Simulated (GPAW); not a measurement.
# Angle-resolved view of bilayer T-TaS2

How far below the vacuum do the levels of bilayer T-TaS2 lie, and where along the normal do they sit? The plain 1×1 cell leaves out the charge-density wave that the real sheet forms. Spin–orbit coupling is left out of the bands unless a step names it.

Method: DFT, LDA, PAW datasets of GPAW, plane waves, scalar-relativistic, in GPAW 26.7.0.

Report form: the programs' logs are mostly left out.

## 1. The structure

The structure is trigonal, space group R-3m (No. 166). The conventional cell has a = 3.382 Å, b = 3.382 Å, c = 37.907 Å, α = 90.00°, β = 90.00°, γ = 120.00°. Ta has 6 S at 2.47 Å nearest. S has 3 Ta at 2.47 Å nearest. Nearest to S lie 3 Ta at 2.47 Å. Farther neighbours and most contacts between anions are not listed.

Structure file:

```xyz
6
Lattice="1.6909 0.9762 12.6358 -1.6909 0.9762 12.6358 0.0000 -1.9525 12.6358" Properties=species:S:1:pos:R:3 pbc="T T T"
Ta    0.0000    0.0000   34.7648
Ta    0.0000    0.0000    3.1427
S     0.0000    0.0000   23.6436
S     0.0000    0.0000   14.2639
S     0.0000    0.0000   29.9300
S     0.0000    0.0000    7.9775
```

## 2. The crystal that the slab is cut from

The crystal itself, as given and without relaxation, is the reference for what the surface changes.

The input, run.py:

```python
import json
import numpy as np
from ase import Atoms
from ase.parallel import paropen
from gpaw import GPAW, PW, FermiDirac, Mixer, MixerDif, setup_paths

atoms = Atoms(['Ta', 'Ta', 'S', 'S', 'S', 'S'],
              cell=[[1.690906, 0.976245, 12.63583], [-1.690906, 0.976245, 12.63583], [0.0, -1.95249, 12.63583]],
              scaled_positions=[[0.917097, 0.917097, 0.917097], [0.082903, 0.082903, 0.082903], [0.623718, 0.623718, 0.623718], [0.376282, 0.376282, 0.376282], [0.789554, 0.789554, 0.789554], [0.210446, 0.210446, 0.210446]],
              pbc=(True, True, True))
params = dict(mode=PW(420),
              xc='LDA',
              kpts={'size': (14, 14, 14), 'gamma': True},
              occupations=FermiDirac(0.05),
              nbands=-12,
              maxiter=200,
              txt='gs.txt')
atoms.calc = calc = GPAW(**params)
atoms.get_potential_energy()
ef = calc.get_fermi_level()
nk, ns = len(calc.get_ibz_k_points()), calc.get_number_of_spins()
out = dict(free=atoms.get_potential_energy(force_consistent=True), ef=ef, nel=calc.get_number_of_electrons(), cell=atoms.cell[:], frac=atoms.get_scaled_positions(wrap=False),
           eig=[[calc.get_eigenvalues(k, s) for k in range(nk)] for s in range(ns)], forces=atoms.get_forces(apply_constraint=False))
out['site_potential'] = calc.get_atomic_electrostatic_potentials()
dense = calc.fixed_density(kpts={'size': (16, 16, 16), 'gamma': True}, txt='dos.txt')
out['eig_dense'] = [[dense.get_eigenvalues(k, s) for k in range(len(dense.get_ibz_k_points()))] for s in range(ns)]
dos = dense.dos(shift_fermi_level=False)
e = ef + np.arange(-30, 12, 0.05)
out['e'], out['dos'] = e - ef, dos.raw_dos(e, width=0.1)
with paropen('out.json', 'w') as f:
    json.dump(out, f, default=lambda a: a.tolist())
```

Command:

```sh
OMP_NUM_THREADS=1 mpirun -n 4 gpaw python run.py > run.log
```

Wall time 15 min (4 MPI ranks of Arm Neoverse V1, shared host).

The run was cut off at its time limit.

## 3. Relaxing the atoms

System of this step: TaS2. The cell holds 6 atoms: 4 S and 2 Ta. Its edges and angles: a = 3.382 Å, b = 3.382 Å, c = 24.380 Å, α = 90.0°, β = 90.0°, γ = 120.0°. It derives from TaS2. How the cell was made: sheets cut from a layered crystal; 2 sheets. Regions: L1, 1 atom (1 S); L2, 1 atom (1 Ta); L3, 1 atom (1 S); rest, 3 atoms (2 S and 1 Ta). Vacuum lies along c.

The cut or typed positions aren't at rest, and spectra shift with geometry, so the relaxation comes first.

The input, run.py:

```python
import json
import numpy as np
from ase import Atoms
from ase.parallel import paropen
from gpaw import GPAW, PW, FermiDirac, Mixer, MixerDif, setup_paths
from ase.constraints import FixAtoms
from ase.optimize import BFGS
from ase.filters import FrechetCellFilter

atoms = Atoms(['S', 'Ta', 'S', 'S', 'Ta', 'S'],
              cell=[[3.381812, 0.0, 0.0], [-1.690906, 2.928736, 0.0], [0.0, 0.0, 24.379711]],
              scaled_positions=[[0.333333, 0.666667, 0.692367], [0.666667, 0.333333, 0.630242], [0.0, 0.0, 0.568072], [0.666667, 0.333333, 0.431928], [0.0, 0.0, 0.369758], [0.333333, 0.666667, 0.307633]],
              pbc=(True, True, True))
params = dict(mode=PW(420),
              xc='LDA',
              kpts={'size': (12, 12, 1), 'gamma': True},
              occupations=FermiDirac(0.05),
              nbands=-8,
              maxiter=200,
              txt='gs.txt',
              mixer=Mixer(0.05, 8, 80))
atoms.calc = calc = GPAW(**params)
opt = BFGS(FrechetCellFilter(atoms, mask=[1, 1, 0, 0, 0, 1]), trajectory='relax.traj', logfile='relax.log')
done = opt.run(fmax=0.03, steps=45)
atoms.get_potential_energy()
ef = calc.get_fermi_level()
nk, ns = len(calc.get_ibz_k_points()), calc.get_number_of_spins()
out = dict(free=atoms.get_potential_energy(force_consistent=True), ef=ef, nel=calc.get_number_of_electrons(), cell=atoms.cell[:], frac=atoms.get_scaled_positions(wrap=False),
           eig=[[calc.get_eigenvalues(k, s) for k in range(nk)] for s in range(ns)], forces=atoms.get_forces(apply_constraint=False), done=bool(done))
out['v'] = calc.get_electrostatic_potential().mean(axis=(0, 1))
with paropen('out.json', 'w') as f:
    json.dump(out, f, default=lambda a: a.tolist())
```

The job ended after 19 min (4 MPI ranks).

Relaxation path:

| step | energy less that of the first step (eV) | largest force (eV/Å) | volume (Å³) |
| --- | --- | --- | --- |
| 1 | 0.0000 | 0.3683 | 241.47 |
| 2 | -0.0222 | 0.2559 | 240.54 |
| 3 | -0.0706 | 0.3363 | 235.90 |
| 4 | -0.0765 | 0.3194 | 235.28 |
| 5 | -0.1106 | 0.1418 | 229.96 |
| 6 | -0.1118 | 0.0487 | 228.53 |
| 7 | -0.1120 | 0.0484 | 228.64 |
| 8 | -0.1132 | 0.1197 | 229.93 |
| 9 | -0.1139 | 0.0932 | 229.34 |
| 10 | -0.1147 | 0.0828 | 229.03 |
| 11 | -0.1182 | 0.1237 | 228.12 |
| 12 | -0.1228 | 0.1753 | 227.65 |
| 13 | -0.1146 | 0.3921 | 226.75 |
| 14 | -0.1344 | 0.1383 | 227.95 |
| 15 | -0.1377 | 0.1000 | 228.37 |
| 16 | -0.1397 | 0.0185 | 229.22 |

| cell as run | before | after | change |
| --- | --- | --- | --- |
| a (Å) | 3.382 | 3.295 | -2.6 % |
| b (Å) | 3.382 | 3.295 | -2.6 % |

The atoms that moved most (Å, along periodic axes as changes of fractional coordinates times the final cell, across vacuum about the mean position):

| atom | dx | dy | dz | length |
| --- | --- | --- | --- | --- |
| S4 | 0.000 | 0.000 | 0.242 | 0.242 |
| S3 | 0.000 | 0.000 | -0.240 | 0.240 |
| Ta5 | 0.000 | 0.000 | 0.228 | 0.228 |
| Ta2 | 0.000 | 0.000 | -0.228 | 0.228 |
| S1 | 0.000 | 0.000 | -0.212 | 0.212 |
| S6 | 0.000 | 0.000 | 0.211 | 0.211 |

The relaxed structure:

```xyz
6
Lattice="3.2949 0.0000 0.0000 -1.6475 2.8535 0.0000 0.0000 0.0000 24.3797" Properties=species:S:1:pos:R:3
S     0.0000    1.9023   16.6677
Ta    1.6475    0.9512   15.1374
S     0.0001    0.0000   13.6094
S     1.6474    0.9512   10.7721
Ta    0.0000    0.0000    9.2428
S     0.0000    1.9024    7.7113
```

This step gave:

```
free energy               : -47.02 eV
Fermi energy              : 1.150 eV
work function, upper face : 5.329 eV
work function, lower face : 5.329 eV
```

The relaxation ends with a reported largest force of 0.019 eV/Å.

## 4. Layer-resolved bands, DOS and potential

The main run: bands along the zone's path, each state's share in the top and middle regions, the DOS and the planar potential.

The input, run.py:

```python
import json
import numpy as np
from ase import Atoms
from ase.parallel import paropen
from gpaw import GPAW, PW, FermiDirac, Mixer, MixerDif, setup_paths

atoms = Atoms(['S', 'Ta', 'S', 'S', 'Ta', 'S'],
              cell=[[3.294914, 1e-06, 0.0], [-1.647456, 2.853476, 0.0], [0.0, 0.0, 24.379711]],
              scaled_positions=[[0.333332, 0.666656, 0.683671], [0.666668, 0.333337, 0.620902], [7e-06, -1.6e-05, 0.558226], [0.666666, 0.33334, 0.441845], [2e-06, -7e-06, 0.379118], [0.333327, 0.666681, 0.316298]],
              pbc=(True, True, True))
params = dict(mode=PW(420),
              xc='LDA',
              kpts={'size': (12, 12, 1), 'gamma': True},
              occupations=FermiDirac(0.05),
              nbands=-8,
              maxiter=200,
              txt='gs.txt',
              mixer=Mixer(0.05, 8, 80))
atoms.calc = calc = GPAW(**params)
atoms.get_potential_energy()
ef = calc.get_fermi_level()
nk, ns = len(calc.get_ibz_k_points()), calc.get_number_of_spins()
out = dict(free=atoms.get_potential_energy(force_consistent=True), ef=ef, nel=calc.get_number_of_electrons(), cell=atoms.cell[:], frac=atoms.get_scaled_positions(wrap=False),
           eig=[[calc.get_eigenvalues(k, s) for k in range(nk)] for s in range(ns)], forces=atoms.get_forces(apply_constraint=False))
out['v'] = calc.get_electrostatic_potential().mean(axis=(0, 1))
out['site_potential'] = calc.get_atomic_electrostatic_potentials()
dos = calc.dos(shift_fermi_level=False)
e = ef + np.arange(-30, 12, 0.05)
out['e'], out['dos'] = e - ef, dos.raw_dos(e, width=0.15)
kpts = [[0.333333, 0.333333, 0.0], [0.316667, 0.316667, 0.0], [0.3, 0.3, 0.0], [0.283333, 0.283333, 0.0], ..., [0.35, 0.3, 0.0]]  # list cut here
bands = calc.fixed_density(kpts=kpts, symmetry='off', txt='bands.txt', convergence={'bands': -2})
out['band_e'] = [[bands.get_eigenvalues(k, s) for k in range(len(kpts))] for s in range(ns)]
bands.write('bands.gpw', mode='all')
with paropen('out.json', 'w') as f:
    json.dump(out, f, default=lambda a: a.tolist())
```

The job ended after 3.9 min (4 MPI ranks).

This step gave:

* work function, upper face: 5.330 eV
* work function, lower face: 5.330 eV
* DOS at the Fermi level: 2.81 states/eV/cell

A(k,E), total over k along the path and E. Zero: Fermi level.

Ten even steps from '0' (0.0 eV⁻¹) to '9' (7.6 eV⁻¹), each cell a mean:
```
012110121100001222100013211100
003455100000000000001343343000
031001320000000000036531245610
520000022000000014651000000266
763211002310001364100000000016
015653344552226510000000000120
000024444469995200000000001300
000000000001321232000000022000
000000000006761002322100220000
000000000152025310012343100000
000000344641114466433444100000
000123113410100322441101310000
122220244121012220013444464221
544336641101210143211000014456
654563024347875324345654445556
124532321231003311422233333421
142114533100000133342223332231
954466332100000023332221112359
244421121122122112232000000132
000000001211001210002310013300
000000000001110000000033321000
000000000000000000000000000000
```
Columns: k along the path (Å⁻¹) from 0 to 3.01; rows upwards: E (eV) from -7.7 to 3.7.

A(k,E), top over k along the path and E. Zero: Fermi level.

Ten even steps from '_' (0.01 eV⁻¹) to '@' (2.77 eV⁻¹), each cell a mean:
```
__........__........__________........______..==--......____
____--++++++..__________________________..--++====++--______
__--..____..--::______________________--##**--::--==**##::__
**::__________::::______________..==**++..____________::##**
##**--::....____::--..______..--**==..__________________::**
__..++**++------======::..::++++..____________________..::__
________::======--==**@@@@@@++..____________________..::____
______________________..--....::--::______________::::______
______________________==++++..____::--::....____::..________
__________________..==::__..==--______..::------..__________
____________::----++==......----++++------------..__________
________..::....::--____..____--..::----..______::..________
__....::..__..--==......__......::____..::--------++--....__
++==--::::++++--..____..::..__..----::..__________..----==++
++++++****::__::----==######++--::==::--==++==========++++++
__..--==--::::::..::--..____--::....--::::::------------..__
..::..__..==++----::__________..------==::::::----::....::..
%%======++++----::..____________::----::............::--==%%
..------..__........::::::::::::......::::____________..--..
__________________....______......______..::______..::::____
______________________......________________::----::________
____________________________________________________________
```
Columns: k along the path (Å⁻¹) from 0 to 3.01; rows upwards: E (eV) from -7.7 to 3.7.

A(k,E), middle over k along the path and E. Zero: Fermi level.

Ten even steps from '0' (0.01 eV⁻¹) to '9' (3.05 eV⁻¹), each cell a mean:
```
011100111100000111100001101100
001122100000000000000110111000
010000110000000000013100012200
310000011000000012330000000133
442110001210001343100000000013
013432233442224310000000000010
000013322346563100000000001200
000000000001311232000000012000
000000000006871001221100210000
000000000153025310011233100000
000001344541114456434444100000
000123113510100423441101310000
122220234111011120013444463221
544445641001210133211000024445
532253123335554224335554445445
125632321220002211421122223421
143113322100000122221223332341
953356311000000011243322223359
355531121011111112232000000143
000000001110001110002310013300
000000000001110000000133331000
000000000000000000000000000000
```
Columns: k along the path (Å⁻¹) from 0 to 3.01; rows upwards: E (eV) from -7.7 to 3.7.

Peaks of A(k,E) at the labelled points: for each region the eleven nearest the zero at most, each over 6 % of that point's highest, and the highest may be left out; weight and spread sum the levels within three half widths or 0.3 eV, so near peaks share levels. Peaks of the spectral function, the first 40 of 81 rows:

| point | weight on | E (eV) | A (1/eV) | weight near the peak | rms spread of levels (eV) |
| --- | --- | --- | --- | --- | --- |
| K | total | -5.56 | 13.06 | 5 | 0.107 |
| K | total | -5.34 | 10.83 | 6 | 0.131 |
| K | total | -3.94 | 8.455 | 2 | 0 |
| K | total | -3.56 | 8.596 | 2 | 0.005 |
| K | total | -3.14 | 8.246 | 2 | 0 |
| K | total | 1.54 | 10.86 | 5 | 0.109 |
| K | total | 1.7 | 10.61 | 6 | 0.147 |
| K | total | 1.86 | 6.102 | 3 | 0.081 |
| K | top | -5.56 | 2.995 | 1.613 | 0.106 |
| K | top | -5.36 | 4.408 | 1.736 | 0.113 |
| K | top | -3.94 | 2.168 | 0.493 | 0 |
| K | top | -3.56 | 4.008 | 0.973 | 0.004 |
| K | top | -3.16 | 1.835 | 0.424 | 0 |
| K | top | 1.54 | 4.361 | 1.945 | 0.105 |
| K | top | 1.7 | 4.183 | 2.315 | 0.143 |
| K | middle | -5.56 | 7.083 | 1.779 | 0.024 |
| K | middle | -5.26 | 3.415 | 0.773 | 0.017 |
| K | middle | -3.94 | 4.125 | 1.015 | 0 |
| K | middle | -3.56 | 0.574 | 0.055 | 0.005 |
| K | middle | -3.14 | 4.581 | 1.151 | 0 |
| K | middle | 1.44 | 1.986 | 1.106 | 0.118 |
| K | middle | 1.54 | 2.173 | 1.106 | 0.118 |
| K | middle | 1.7 | 2.195 | 1.37 | 0.163 |
| K | middle | 1.86 | 1.476 | 0.67 | 0.084 |
| Γ | total | -6.8 | 4.004 | 1 | 0 |
| Γ | total | -6.06 | 4.057 | 1 | 0 |
| Γ | total | -3.78 | 15.65 | 4 | 0.012 |
| Γ | total | -3.22 | 4.33 | 1 | 0 |
| Γ | total | -2.02 | 4.094 | 1 | 0 |
| Γ | total | -0.52 | 12.22 | 4 | 0.046 |
| Γ | total | 0.16 | 19.91 | 5 | 0.008 |
| Γ | total | 0.76 | 4.402 | 1 | 0 |
| Γ | top | -6.8 | 1.301 | 0.324 | 0 |
| Γ | top | -6.06 | 1.571 | 0.388 | 0 |
| Γ | top | -3.78 | 5.572 | 1.422 | 0.012 |
| Γ | top | -3.22 | 1.349 | 0.308 | 0 |
| Γ | top | -2.02 | 1.345 | 0.329 | 0 |
| Γ | top | -0.54 | 3.291 | 1.065 | 0.046 |
| Γ | top | 0.16 | 7.722 | 1.945 | 0.008 |
| Γ | top | 0.76 | 1.181 | 0.258 | 0 |

The planar mean, electrostatic potential oscillates, so the rows of the table below give means over windows of 1.93 Å about each position, cut where the curve ends. Its maxima inside the range that stand out by 2 % of the span (Å: eV): 8.3: -6.82, 10.2: -6.90, 12.2: 4.31, 14.2: -6.93, 16.1: -6.85. Its minima: 7.7: -17.6, 9.2: -21.7, 10.8: -17.6, 13.6: -17.6, 15.1: -21.7, 16.7: -17.6.

From the Fermi level. Table of planar mean, electrostatic potential by z; means over each step:

z (Å), planar mean, electrostatic potential (eV) and a bar from the least value:
```
     0.96        5.3 ##############################
     2.90        5.3 ##############################
     4.83        5.3 ##############################
     6.76       -0.7 #####################
     8.69      -14.2 
    10.62       -9.4 #######
    12.55        0.0 ######################
    14.48      -14.3 
    16.41      -10.3 ######
    18.34        4.5 #############################
    20.27        5.3 ##############################
    22.20        5.3 ##############################
    24.13        5.3 ##############################
```

The DOS has structure finer than the step of the table below, so its rows give means over 0.5 eV, whole bins alone (the curve runs from -16.2 to 3.3 eV). Peaks (eV: height): -13.10: 8.38, -5.20: 6.64, -4.70: 5.07, -3.70: 8.82, -2.60: 6.47, 2.50: 4.43, 3.10: 4.60.

The DOS by E, zero at the Fermi level; means over each step:

| E (eV) | DOS (states/eV/cell) |
| --- | --- |
| -15.5 | 2.0e-4 |
| -15.0 | 0.227 |
| -14.5 | 0.927 |
| -14.0 | 1.19 |
| -13.5 | 3.43 |
| -13.0 | 7.12 |
| -12.5 | 3.08 |
| -12.0 | 0.0304 |
| -11.5 | 0 |
| -11.0 | 0 |
| -10.5 | 0 |
| -10.0 | 0 |
| -9.5 | 0 |
| -9.0 | 0 |
| -8.5 | 0 |
| -8.0 | 0 |
| -7.5 | 0.00345 |
| -7.0 | 0.649 |
| -6.5 | 1.97 |
| -6.0 | 3.15 |
| -5.5 | 4.68 |
| -5.0 | 4.95 |
| -4.5 | 4.47 |
| -4.0 | 6.95 |
| -3.5 | 6.44 |
| -3.0 | 3.67 |
| -2.5 | 5.35 |
| -2.0 | 3.47 |
| -1.5 | 1.94 |
| -1.0 | 1.18 |
| -0.5 | 2.04 |
| 0.0 | 2.82 |
| 0.5 | 2.22 |
| 1.0 | 3.09 |
| 1.5 | 3.00 |
| 2.0 | 2.80 |
| 2.5 | 3.46 |
| 3.0 | 3.68 |

Electrostatic potential energy averaged over the atom's compensation charge by atom:

| atom | electrostatic potential energy averaged over the atom's compensation charge (eV) |
| --- | --- |
| S1 | -186 |
| Ta2 | -91 |
| S3 | -186 |
| S4 | -186 |
| Ta5 | -91 |
| S6 | -186 |

States with weight above 0.08 nearest the zero at K of the zone, within the window kept, -7.0 to 4.0 eV (levels that the program groups as degenerate share a row):

| E (eV) | weight, total | weight, top | weight, middle |
| --- | --- | --- | --- |
| -3.94 | 2.00 | 0.49 | 1.01 |
| -3.57 | 1.00 | 0.57 | 0.03 |
| -3.56 | 1.00 | 0.40 | 0.03 |
| -3.15 | 2.00 | 0.42 | 1.15 |
| 1.42 | 1.00 | 0.32 | 0.35 |
| 1.54 | 1.00 | 0.67 | 0.17 |
| 1.55 | 1.00 | 0.16 | 0.17 |
| 1.70 | 1.00 | 0.15 | 0.20 |
| 1.71 | 1.00 | 0.64 | 0.20 |
| 1.88 | 1.00 | 0.37 | 0.26 |

States with weight above 0.08 nearest the zero at Γ of the zone, within the window kept, -7.0 to 4.0 eV (levels that the program groups as degenerate share a row):

| E (eV) | weight, total | weight, top | weight, middle |
| --- | --- | --- | --- |
| -3.79 | 2.00 | 0.95 | 0.59 |
| -3.77 | 2.00 | 0.47 | 0.56 |
| -3.23 | 1.00 | 0.31 | 0.38 |
| -2.02 | 1.00 | 0.33 | 0.34 |
| -0.57 | 2.00 | 0.54 | 0.95 |
| -0.48 | 2.00 | 0.52 | 0.92 |
| 0.15 | 2.00 | 0.96 | 0.38 |
| 0.17 | 1.00 | 0.34 | 0.31 |
| 0.17 | 2.00 | 0.64 | 0.42 |
| 0.76 | 1.00 | 0.26 | 0.49 |

States with weight above 0.08 nearest the zero at M of the zone, within the window kept, -7.0 to 4.0 eV (levels that the program groups as degenerate share a row):

| E (eV) | weight, total | weight, top | weight, middle |
| --- | --- | --- | --- |
| -2.79 | 1.00 | 0.28 | 0.45 |
| -2.71 | 1.00 | 0.33 | 0.33 |
| -1.88 | 1.00 | 0.29 | 0.43 |
| -1.71 | 1.00 | 0.27 | 0.46 |
| -1.33 | 1.00 | 0.36 | 0.28 |
| -1.05 | 1.00 | 0.33 | 0.35 |
| 2.73 | 1.00 | 0.80 | 0.06 |
| 2.73 | 1.00 | 0.14 | 0.06 |
| 3.30 | 1.00 | 0.41 | 0.20 |
| 3.37 | 1.00 | 0.42 | 0.14 |

The largest force component on a free atom is 0.038 eV/Å, a little over the usual target of 0.03 eV/Å.

[end of part 1 of 2]

[Logs are printed without paths, hosts, clocks, repeated set-up lines and the standing remarks that a program may print on its own settings, such as how far it seeks lower states.]

[Hosts, paths, dates, database ids (printed as entryN), source tags and the programs' standing remarks are cut or masked in the printed files.]

[Maps of the electrostatic potential energy from the unnamed code leave out the sawtooth potential of an applied field or a dipole correction, so their vacuum need not be flat; work functions include it.]
